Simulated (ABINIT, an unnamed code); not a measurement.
# RbBr (Fm-3m): G0W0 with ABINIT, start to end, part 2 of 3

Aim: the G0W0 gap of RbBr (Fm-3m) on PBE, step by step.

ABINIT 10.8.3.22 (patched build); PBE and many-body steps on it, plane waves. Known limits of the many-body steps: not at the basis limit; no spin-orbit coupling.

So far. Step 2 (Ground state): The gap is direct, at Γ.

The database entry behind the starting cell differs from later determinations by our own check (about 0.5 % short), so it need not match the best structure at ambient conditions.

### Step 3. Bands along the symmetry lines

Level of this step: DFT, PBE, plane waves, norm-conserving pseudopotentials (ABINIT).

Levels along a band path, at the cheap level, show where the edges lie and whether the meshes to come will hold them.

run.abi reads:

```
acell 3*1.0 Angstrom
rprim 
  0.000000000000 3.427000000000 3.427000000000
  3.427000000000 0.000000000000 3.427000000000
  3.427000000000 3.427000000000 -0.000000000000
ntypat 2
znucl 37 35
natom 2
typat 1 2
xred 
  0.000000000000 0.000000000000 0.000000000000
  0.500000000000 0.500000000000 0.500000000000
pp_dirpath "pseudos"
pseudos "Rb.upf, Br.upf"
ecut 19
iscf -2
irdden 1
kptopt 0
nkpt 50
kpt 
  0.00000000 0.00000000 0.00000000
  0.06250000 0.00000000 0.06250000
  0.12500000 0.00000000 0.12500000
  0.18750000 0.00000000 0.18750000
  0.25000000 0.00000000 0.25000000
  0.31250000 0.00000000 0.31250000
  0.37500000 0.00000000 0.37500000
  0.43750000 0.00000000 0.43750000
  0.50000000 0.00000000 0.50000000
  0.51562500 0.03125000 0.51562500
  0.53125000 0.06250000 0.53125000
  0.54687500 0.09375000 0.54687500
  0.56250000 0.12500000 0.56250000
  0.57812500 0.15625000 0.57812500
  0.59375000 0.18750000 0.59375000
  0.60937500 0.21875000 0.60937500
  0.62500000 0.25000000 0.62500000
  0.37500000 0.37500000 0.75000000
  0.32812500 0.32812500 0.65625000
  0.28125000 0.28125000 0.56250000
  0.23437500 0.23437500 0.46875000
  0.18750000 0.18750000 0.37500000
  0.14062500 0.14062500 0.28125000
  0.09375000 0.09375000 0.18750000
  0.04687500 0.04687500 0.09375000
  0.00000000 0.00000000 0.00000000
  0.06250000 0.06250000 0.06250000
  0.12500000 0.12500000 0.12500000
  0.18750000 0.18750000 0.18750000
  0.25000000 0.25000000 0.25000000
  0.31250000 0.31250000 0.31250000
  0.37500000 0.37500000 0.37500000
  0.43750000 0.43750000 0.43750000
  0.50000000 0.50000000 0.50000000
  0.50000000 0.46875000 0.53125000
  0.50000000 0.43750000 0.56250000
  0.50000000 0.40625000 0.59375000
  0.50000000 0.37500000 0.62500000
  0.50000000 0.34375000 0.65625000
  0.50000000 0.31250000 0.68750000
  0.50000000 0.28125000 0.71875000
  0.50000000 0.25000000 0.75000000
  0.50000000 0.21875000 0.71875000
  0.50000000 0.18750000 0.68750000
  0.50000000 0.15625000 0.65625000
  0.50000000 0.12500000 0.62500000
  0.50000000 0.09375000 0.59375000
  0.50000000 0.06250000 0.56250000
  0.50000000 0.03125000 0.53125000
  0.50000000 0.00000000 0.50000000
istwfk *1
nband 15
nbdbuf 2
tolwfr 1e-08
nstep 40
prtwf 0
prtvol 0
indata_prefix "in"
outdata_prefix "out"
tmpdata_prefix "tmp"
```

The run is started by

```sh
abinit run.abi > log
```

Numbers of over 12 decimals in the logs are rounded to 6 here.

The log of the run:

```text
.Version 10.8.3.22 of ABINIT. v10.8.2 released Aug 2026.

 Symmetries : space group Fm -3 m (#225); Bravais cF (face-center cubic)
[... echo of the input left out ...]
== DATASET  1 ==================================================================
-   mpi_nproc: 1, omp_nthreads: -1 (-1 if OMP is not activated)

--- !DatasetInfo
iteration_state: {dtset: 1, }
dimensions: {natom: 2, nkpt: 50, mband: 15, nsppol: 1, nspinor: 1, nspden: 1, mpw: 2180, }
cutoff_energies: {ecut:  19.0, pawecutdg:  -1.0, }
electrons: {nelect:   1.60000000E+01, charge:   0.00000000E+00, occopt:   1.00000000E+00, tsmear:   1.00000000E-02, }

 Real(R)+Recip(G) space primitive vectors, cartesian coordinates (Bohr,Bohr^-1):
 R(1)=  0.0000000  6.4760914  6.4760914  G(1)= -0.0772071  0.0772071  0.0772071
 R(2)=  6.4760914  0.0000000  6.4760914  G(2)=  0.0772071 -0.0772071  0.0772071
 R(3)=  6.4760914  6.4760914  0.0000000  G(3)=  0.0772071  0.0772071 -0.0772071
 Unit cell volume ucvol=  5.4321144E+02 bohr^3
 Angles (23,13,12)=  6.00000000E+01  6.00000000E+01  6.00000000E+01 degrees

 getcut: wavevector=  0.0000  0.0000  0.0000  ngfft=  36  36  36
         ecut(hartree)=     19.000   => boxcut(ratio)=   2.00324

--- Pseudopotential description ------------------------------------------------
- Rb Generated using ONCVPSP code by D. R. Hamann
- 37.00000   9.00000  171031                  znucl, zion, pspdat
12 -101130 2 -1 2308                          pspcod,pspxc,lmax,lloc,mmax
     nproj     2     2     2
  pspatm : epsatm=   34.45470878
         --- l  ekb(1:nproj) -->
             0    8.246201   -0.469081
             1    3.243116   -0.369397
             2   -1.026759    0.985281
 pspatm: atomic psp has been read  and splines computed

- Br Generated using ONCVPSP code by D. R. Hamann
- 35.00000   7.00000  171031                  znucl, zion, pspdat
12 -101130 2 -1 1098                          pspcod,pspxc,lmax,lloc,mmax
     nproj     2     2     2
  pspatm : epsatm=   11.64859065
         --- l  ekb(1:nproj) -->
[...]
pspatm: atomic psp has been read  and splines computed

--------------------------------------------------------------------------------

================================================================================
 prteigrs : about to open file out_EIG
 Non-SCF case, kpt    1 (  0.00000  0.00000  0.00000), residuals and eigenvalues=
  1.84E-09  3.21E-09  1.82E-09  5.89E-09  4.90E-09  1.92E-09  1.94E-09  3.79E-09
  8.28E-09  7.50E-09  9.35E-10  2.63E-09  1.12E-09  5.88E-09  1.02E-08
 -9.3590E-01 -4.8605E-01 -3.5047E-01 -3.5047E-01 -3.5047E-01 -3.8280E-02
 -3.8280E-02 -3.8280E-02  1.2208E-01  2.2944E-01  2.2944E-01  2.2944E-01
[...]
Non-SCF case, kpt    2 (  0.06250  0.00000  0.06250), residuals and eigenvalues=
  1.74E-09  1.78E-09  1.71E-09  5.78E-09  1.33E-09  5.87E-09  1.38E-09  5.68E-09
[...]
4.97E-09  6.57E-09  3.75E-09  3.05E-09  5.90E-09  9.64E-09  1.44E-09  6.43E-09
  4.56E-09  1.43E-09  1.55E-09  6.12E-09  9.22E-09  9.10E-09  9.82E-06
[...]
Non-SCF case, kpt   49 (  0.50000  0.03125  0.53125), residuals and eigenvalues=
[...]
Non-SCF case, kpt   50 (  0.50000  0.00000  0.50000), residuals and eigenvalues=
[...]
-9.3547E-01 -4.8409E-01 -3.5718E-01 -3.5312E-01 -3.5312E-01 -5.5652E-02
 -4.4118E-02 -4.4118E-02  1.6807E-01  2.2384E-01  2.9994E-01  3.0018E-01
[...]
--- !ResultsGS
iteration_state: {dtset: 1, }
comment   : Summary of ground state results
lattice_vectors:
- [  0.0000000,   6.4760914,   6.4760914, ]
- [  6.4760914,   0.0000000,   6.4760914, ]
- [  6.4760914,   6.4760914,  -0.0000000, ]
lattice_lengths: [   9.15858,    9.15858,    9.15858, ]
lattice_angles: [ 60.000,  60.000,  60.000, ] # degrees, (23, 13, 12)
lattice_volume:   5.4321144E+02
convergence: {deltae:  0.000E+00, res2:  0.000E+00, residm:  9.895E-09, diffor:  0.000E+00, }
etotal    :  -4.29380900E+01
entropy   :   0.00000000E+00
fermie    :  -3.82805169E-02
cartesian_stress_tensor: null
pressure_GPa: null
xred      :
- [  0.0000E+00,   0.0000E+00,   0.0000E+00, Rb]
- [  5.0000E-01,   5.0000E-01,   5.0000E-01, Br]
cartesian_forces: null
force_length_stats: {min: null, max: null, mean: null, }

 Integrated electronic density in atomic spheres:
 ------------------------------------------------
 Atom  Sphere_radius  Integrated_density
[...]
================================================================================

 ----iterations are completed or convergence reached----

 Mean square residual over all n,k,spin=   46.489E-10; max=  98.950E-10
 reduced coordinates (array xred) for    2 atoms
       0.000000000000      0.000000000000      0.000000000000
       0.500000000000      0.500000000000      0.500000000000

 cartesian coordinates (angstrom) at end:
    1      0.000000     0.000000     0.000000
    2      3.427000     3.427000     3.427000
 length scales=  1.889726125908  1.889726125908  1.889726125908 bohr
              =  1.000000000000  1.000000000000  1.000000000000 angstroms
 prteigrs : about to open file out_EIG
 Eigenvalues (hartree) for nkpt=  50  k points:
 kpt#   1, nband= 15, wtk=  1.00000, kpt=  0.0000  0.0000  0.0000 (reduced coord)
[...]
kpt#   2, nband= 15, wtk=  1.00000, kpt=  0.0625  0.0000  0.0625 (reduced coord)
[...]
kpt#   3, nband= 15, wtk=  1.00000, kpt=  0.1250  0.0000  0.1250 (reduced coord)
[...]
kpt#  49, nband= 15, wtk=  1.00000, kpt=  0.5000  0.0313  0.5313 (reduced coord)
  -0.93547   -0.48413   -0.35714   -0.35316   -0.35299   -0.05558   -0.04460   -0.04428
   0.16902    0.22510    0.29774    0.30111    0.30793    0.35988    0.36087
 kpt#  50, nband= 15, wtk=  1.00000, kpt=  0.5000  0.0000  0.5000 (reduced coord)
  -0.93547   -0.48409   -0.35718   -0.35312   -0.35312   -0.05565   -0.04412   -0.04412
   0.16807    0.22384    0.29994    0.30018    0.30871    0.35982    0.35982

== END DATASET(S) ==============================================================
================================================================================

 -outvars: echo values of variables after computation  --------
            nband          15
             nkpt          50
          spgroup         225
 [... the other variables as echoed above ...]

 Calculation completed.
```

This step gave:

- gap: 4.364 eV
- k of the valence top: 0, 0, 0
- k of the conduction bottom: 0, 0, 0
- least direct gap: 4.364 eV

The gap is 4.364 eV, as in the run before at this level.

Electronic bands along the path, in eV, zero at the top of the highest filled band; v1 is the highest filled band, c1 the lowest empty one:

```
    point     v4     v3     v2     v1    c1    c2    c3    c4
        Γ  -8.50   0.00   0.00   0.00  4.36  7.29  7.29  7.29
  halfway  -8.49  -0.60  -0.10  -0.10  5.72  6.25  8.62  8.76
        X  -8.57  -0.47  -0.16  -0.16  5.62  7.13  9.20  9.21
  halfway  -8.56  -0.46  -0.26  -0.19  5.82  7.40  8.82  9.28
        U  -8.53  -0.49  -0.41  -0.26  6.35  8.13  8.16  8.86
jump to K  -8.53  -0.49  -0.41  -0.26  6.35  8.13  8.16  8.86
  halfway  -8.46  -0.67  -0.28  -0.15  6.03  6.98  8.06  8.80
        Γ  -8.50   0.00   0.00   0.00  4.36  7.29  7.29  7.29
  halfway  -8.47  -0.56  -0.18  -0.18  5.63  7.15  8.01  8.01
        L  -8.45  -0.99  -0.35  -0.35  6.82  7.72  9.49  9.49
  halfway  -8.48  -0.76  -0.35  -0.33  6.98  7.42  8.88  9.00
        W  -8.48  -0.49  -0.35  -0.35  7.09  7.09  8.27  8.62
  halfway  -8.52  -0.44  -0.33  -0.22  6.02  7.60  8.43  9.14
        X  -8.57  -0.47  -0.16  -0.16  5.62  7.13  9.20  9.21
```

The electronic bands as a text plot (rows in eV, shown from -8.0 to 8.2 only):

```
    7.8 |+ +++          ++++    +++++ ++   ++   ++++++      ++
    7.2 |++++      +++++    ++++++++++++++++++++  ++++++++++  +++
    6.5 |    ++++++      +++  ++               +++         ++
    5.8 |     +++++++++++       +           +++              ++++
    5.1 |  +++                   ++++      +
    4.5 |++                          ++++++
    3.8 |
    3.1 |
    2.4 |
    1.8 |
    1.1 |
    0.4 |
   -0.2 |********************************************************
   -0.9 |     ****         ******            ***********
   -1.6 |
   -2.3 |
   -2.9 |
   -3.6 |
   -4.3 |
   -5.0 |
   -5.6 |
   -6.3 |
   -7.0 |
   -7.7 |
         Γ           X  U|K            Γ         L        W     X
```

### Step 4. Empty states on the mesh, 4×4×4 mesh, 150 bands

The sums over transitions need many empty states on a uniform mesh; this step solves for them.

run.abi reads:

```
acell 3*1.0 Angstrom
rprim 
  0.000000000000 3.427000000000 3.427000000000
  3.427000000000 0.000000000000 3.427000000000
  3.427000000000 3.427000000000 -0.000000000000
ntypat 2
znucl 37 35
natom 2
typat 1 2
xred 
  0.000000000000 0.000000000000 0.000000000000
  0.500000000000 0.500000000000 0.500000000000
pp_dirpath "pseudos"
pseudos "Rb.upf, Br.upf"
ecut 19
ngkpt 4 4 4
nshiftk 1
shiftk 0 0 0
kptopt 1
chksymbreak 0
iscf -2
irdden 1
istwfk *1
nband 150
nbdbuf 12
tolwfr 1e-09
nstep 60
prtvol 0
indata_prefix "in"
outdata_prefix "out"
tmpdata_prefix "tmp"
```

The run is started by

```sh
abinit run.abi > log
```

The log of the run:

```text
.Version 10.8.3.22 of ABINIT. v10.8.2 released Aug 2026.

 Symmetries : space group Fm -3 m (#225); Bravais cF (face-center cubic)
[... echo of the input left out ...]
== DATASET  1 ==================================================================
-   mpi_nproc: 1, omp_nthreads: -1 (-1 if OMP is not activated)

--- !DatasetInfo
iteration_state: {dtset: 1, }
dimensions: {natom: 2, nkpt: 8, mband: 150, nsppol: 1, nspinor: 1, nspden: 1, mpw: 2180, }
cutoff_energies: {ecut:  19.0, pawecutdg:  -1.0, }
electrons: {nelect:   1.60000000E+01, charge:   0.00000000E+00, occopt:   1.00000000E+00, tsmear:   1.00000000E-02, }

 Real(R)+Recip(G) space primitive vectors, cartesian coordinates (Bohr,Bohr^-1):
 R(1)=  0.0000000  6.4760914  6.4760914  G(1)= -0.0772071  0.0772071  0.0772071
 R(2)=  6.4760914  0.0000000  6.4760914  G(2)=  0.0772071 -0.0772071  0.0772071
 R(3)=  6.4760914  6.4760914  0.0000000  G(3)=  0.0772071  0.0772071 -0.0772071
 Unit cell volume ucvol=  5.4321144E+02 bohr^3
 Angles (23,13,12)=  6.00000000E+01  6.00000000E+01  6.00000000E+01 degrees

 getcut: wavevector=  0.0000  0.0000  0.0000  ngfft=  36  36  36
         ecut(hartree)=     19.000   => boxcut(ratio)=   2.00324

--- Pseudopotential description ------------------------------------------------
- Rb Generated using ONCVPSP code by D. R. Hamann
- 37.00000   9.00000  171031                  znucl, zion, pspdat
12 -101130 2 -1 2308                          pspcod,pspxc,lmax,lloc,mmax
     nproj     2     2     2
  pspatm : epsatm=   34.45470878
         --- l  ekb(1:nproj) -->
             0    8.246201   -0.469081
             1    3.243116   -0.369397
             2   -1.026759    0.985281
 pspatm: atomic psp has been read  and splines computed

- Br Generated using ONCVPSP code by D. R. Hamann
- 35.00000   7.00000  171031                  znucl, zion, pspdat
12 -101130 2 -1 1098                          pspcod,pspxc,lmax,lloc,mmax
     nproj     2     2     2
  pspatm : epsatm=   11.64859065
         --- l  ekb(1:nproj) -->
[...]
pspatm: atomic psp has been read  and splines computed

--------------------------------------------------------------------------------

================================================================================
 prteigrs : about to open file out_EIG
 Non-SCF case, kpt    1 (  0.00000  0.00000  0.00000), residuals and eigenvalues=
  6.09E-10  3.15E-10  2.44E-10  1.08E-10  3.55E-10  1.77E-10  9.63E-10  9.85E-10
  9.41E-10  6.82E-11  5.08E-10  8.62E-10  2.47E-10  3.50E-10  5.98E-10  4.36E-11
  9.12E-11  6.14E-10  9.57E-11  7.96E-10  7.00E-10  1.97E-10  3.50E-10  4.02E-10
[...]
1.06E-05  4.49E-06  8.16E-05  9.36E-05  1.41E-04  9.01E-05
 -9.3590E-01 -4.8605E-01 -3.5047E-01 -3.5047E-01 -3.5047E-01 -3.8280E-02
 -3.8280E-02 -3.8280E-02  1.2208E-01  2.2944E-01  2.2944E-01  2.2944E-01
[...]
2.8410E+00  2.8493E+00  2.8825E+00  2.9149E+00  2.9157E+00  2.9243E+00
 prteigrs : prtvol=0 or 1, do not print more k-points.

--- !ResultsGS
iteration_state: {dtset: 1, }
comment   : Summary of ground state results
lattice_vectors:
- [  0.0000000,   6.4760914,   6.4760914, ]
- [  6.4760914,   0.0000000,   6.4760914, ]
- [  6.4760914,   6.4760914,  -0.0000000, ]
lattice_lengths: [   9.15858,    9.15858,    9.15858, ]
lattice_angles: [ 60.000,  60.000,  60.000, ] # degrees, (23, 13, 12)
lattice_volume:   5.4321144E+02
convergence: {deltae:  0.000E+00, res2:  0.000E+00, residm:  9.989E-10, diffor:  0.000E+00, }
etotal    :  -4.29380900E+01
entropy   :   0.00000000E+00
fermie    :  -3.82805169E-02
cartesian_stress_tensor: null
pressure_GPa: null
xred      :
- [  0.0000E+00,   0.0000E+00,   0.0000E+00, Rb]
- [  5.0000E-01,   5.0000E-01,   5.0000E-01, Br]
cartesian_forces: null
force_length_stats: {min: null, max: null, mean: null, }

 Integrated electronic density in atomic spheres:
 ------------------------------------------------
 Atom  Sphere_radius  Integrated_density
[...]
================================================================================

 ----iterations are completed or convergence reached----

 Mean square residual over all n,k,spin=   41.948E-11; max=  99.889E-11
 reduced coordinates (array xred) for    2 atoms
       0.000000000000      0.000000000000      0.000000000000
       0.500000000000      0.500000000000      0.500000000000

 cartesian coordinates (angstrom) at end:
    1      0.000000     0.000000     0.000000
    2      3.427000     3.427000     3.427000
 length scales=  1.889726125908  1.889726125908  1.889726125908 bohr
              =  1.000000000000  1.000000000000  1.000000000000 angstroms
 prteigrs : about to open file out_EIG
 Eigenvalues (hartree) for nkpt=   8  k points:
 kpt#   1, nband=150, wtk=  0.01563, kpt=  0.0000  0.0000  0.0000 (reduced coord)
[...]
2.66808    2.66808    2.67537    2.67537    2.67537    2.67807    2.67807    2.67807
   2.69474    2.69474    2.69812    2.69812    2.69812    2.75193    2.84100    2.84101
   2.84102    2.84934    2.88254    2.91492    2.91569    2.92434
 prteigrs : prtvol=0 or 1, do not print more k-points.

== END DATASET(S) ==============================================================
================================================================================

 -outvars: echo values of variables after computation  --------
            nband         150
             nkpt           8
          spgroup         225
 [... the other variables as echoed above ...]

 Calculation completed.
```

This step gave:

* gap: 4.364 eV
* k of the valence top: 0, 0, 0
* k of the conduction bottom: 0, 0, 0
* least direct gap: 4.364 eV
* k points computed: 8
* lowest point of the top converged band, above the valence top: 74.3693 eV

On this mesh the gap is 4.364 eV.

### Step 5. Screening, 4×4×4 mesh, 138 bands, screening to 176.9 eV

The RPA dielectric matrix is built and inverted for each q.

This step: RPA screening on PBE, plane waves, norm-conserving pseudopotentials.

run.abi: that of step 4 with these lines changed.

```diff
@@ -20,10 +20,11 @@
 chksymbreak 0
-iscf -2
-irdden 1
 istwfk *1
-nband 150
-nbdbuf 12
-tolwfr 1e-09
-nstep 60
-prtvol 0
+occopt 1
+irdwfk 1
+optdriver 3
+nband 138
+ecuteps 6.5
+inclvkb 2
+awtr 1
+symchi 1
 indata_prefix "in"
```

The run is started by

```sh
abinit run.abi > log
```

The log of the run:

```text
.Version 10.8.3.22 of ABINIT. v10.8.2 released Aug 2026.

 Symmetries : space group Fm -3 m (#225); Bravais cF (face-center cubic)
[... echo of the input left out ...]
== DATASET  1 ==================================================================
-   mpi_nproc: 1, omp_nthreads: -1 (-1 if OMP is not activated)

--- !DatasetInfo
iteration_state: {dtset: 1, }
dimensions: {natom: 2, nkpt: 8, mband: 138, nsppol: 1, nspinor: 1, nspden: 1, mpw: 2180, }
cutoff_energies: {ecut:  19.0, pawecutdg:  -1.0, }
electrons: {nelect:   1.60000000E+01, charge:   0.00000000E+00, occopt:   1.00000000E+00, tsmear:   1.00000000E-02, }

 SCREENING: Calculation of the susceptibility and dielectric matrices

 Based on a program developped by R.W. Godby, V. Olevano, G. Onida, and L. Reining.
 Incorporated in ABINIT by V. Olevano, G.-M. Rignanese, and M. Torrent.
.Using double precision arithmetic ; gwpc =  8

[... cell and pseudopotentials left out ...]
--------------------------------------------------------------------------------

 ==== K-mesh for the wavefunctions ====
 Number of points in the irreducible wedge :     8
[... list of points left out ...]
 Together with 48 symmetry operations and time-reversal symmetry
 yields    64 points in the full Brillouin Zone.

 ==== Q-mesh for the screening function ====
 Number of points in the irreducible wedge :     8
[... list of points left out ...]
 Together with 48 symmetry operations and time-reversal symmetry
 yields    64 points in the full Brillouin Zone.

 setmesh: FFT mesh size selected  =    30x   30x   30
          total number of points  =        27000

 vcoul_init : cutoff-mode = AUXILIARY_FUNCTION
 q-points for optical limit:   1
     1)      0.000010    0.000020    0.000030

- screening: taking advantage of time-reversal symmetry
- Maximum band index for partially occupied states nbvw = 8
- Remaining bands to be divided among processors   nbcw = 130
- Number of bands treated by each node ~130

 Number of electrons calculated from density =   16.0000; Expected =   16.0000
 average of density, n =  0.029454
 r_s =    2.0087
 omega_plasma =   16.5551 [eV]

 calculating chi0 at frequencies [eV] :
  1    0.000000E+00    0.000000E+00
  2    0.000000E+00    1.655507E+01

--------------------------------------------------------------------------------
  q-point number  1        q = ( 0.000000, 0.000000, 0.000000) [r.l.u.]
--------------------------------------------------------------------------------
[... chi0 elements left out ...]
 For q-point:  0.000010 0.000020 0.000030
  dielectric constant =   2.3581
  dielectric constant without local fields =   2.8359

  Average fulfillment of the sum rule on Im[epsilon] for q-point    1 :     86.59  [%]
[... wings left out ...]
  q-point number  2        q = ( 0.250000, 0.000000, 0.000000) [r.l.u.]
--------------------------------------------------------------------------------
[... chi0 elements left out ...]
  Average fulfillment of the sum rule on Im[epsilon] for q-point    2 :     93.96  [%]

 [... 6 further q-points ...]
```

Numbers from this step:

| Property | Result |
| --- | --- |
| ε∞ with local fields, on this mesh, along the program's q direction | 2.358 |
| the same without local fields | 2.836 |
| plasma frequency | 16.56 eV |
| plane waves in the screening matrix | 411 |

Local fields lower ε∞ by 17 %.

(Part 2 of 3 ends here.)

[Paths, hosts, dates, memory and timing lines, banners, echoed tables and standing remarks are left out of the program output.]

[Logs are printed without paths, hosts, clocks, repeated set-up lines and the standing remarks that a program may print on its own settings, such as how far it seeks lower states.]

[Runs of the session that timed out or met a known fault of the program may be left out.]

[Hosts, paths, dates, database ids (printed as entryN), source tags and the programs' standing remarks are cut or masked in the printed files.]

[G0W0 gaps are taken among the corrected bands and points alone; a level outside them can change the order at an edge.]

[Where the unnamed code stands beside ABINIT at settings called matched, ABINIT's density can come from a denser mesh and the files from another edition; pairs whose starting gaps differed by over 0.03 eV were left out, so agreement reads better than it is.]
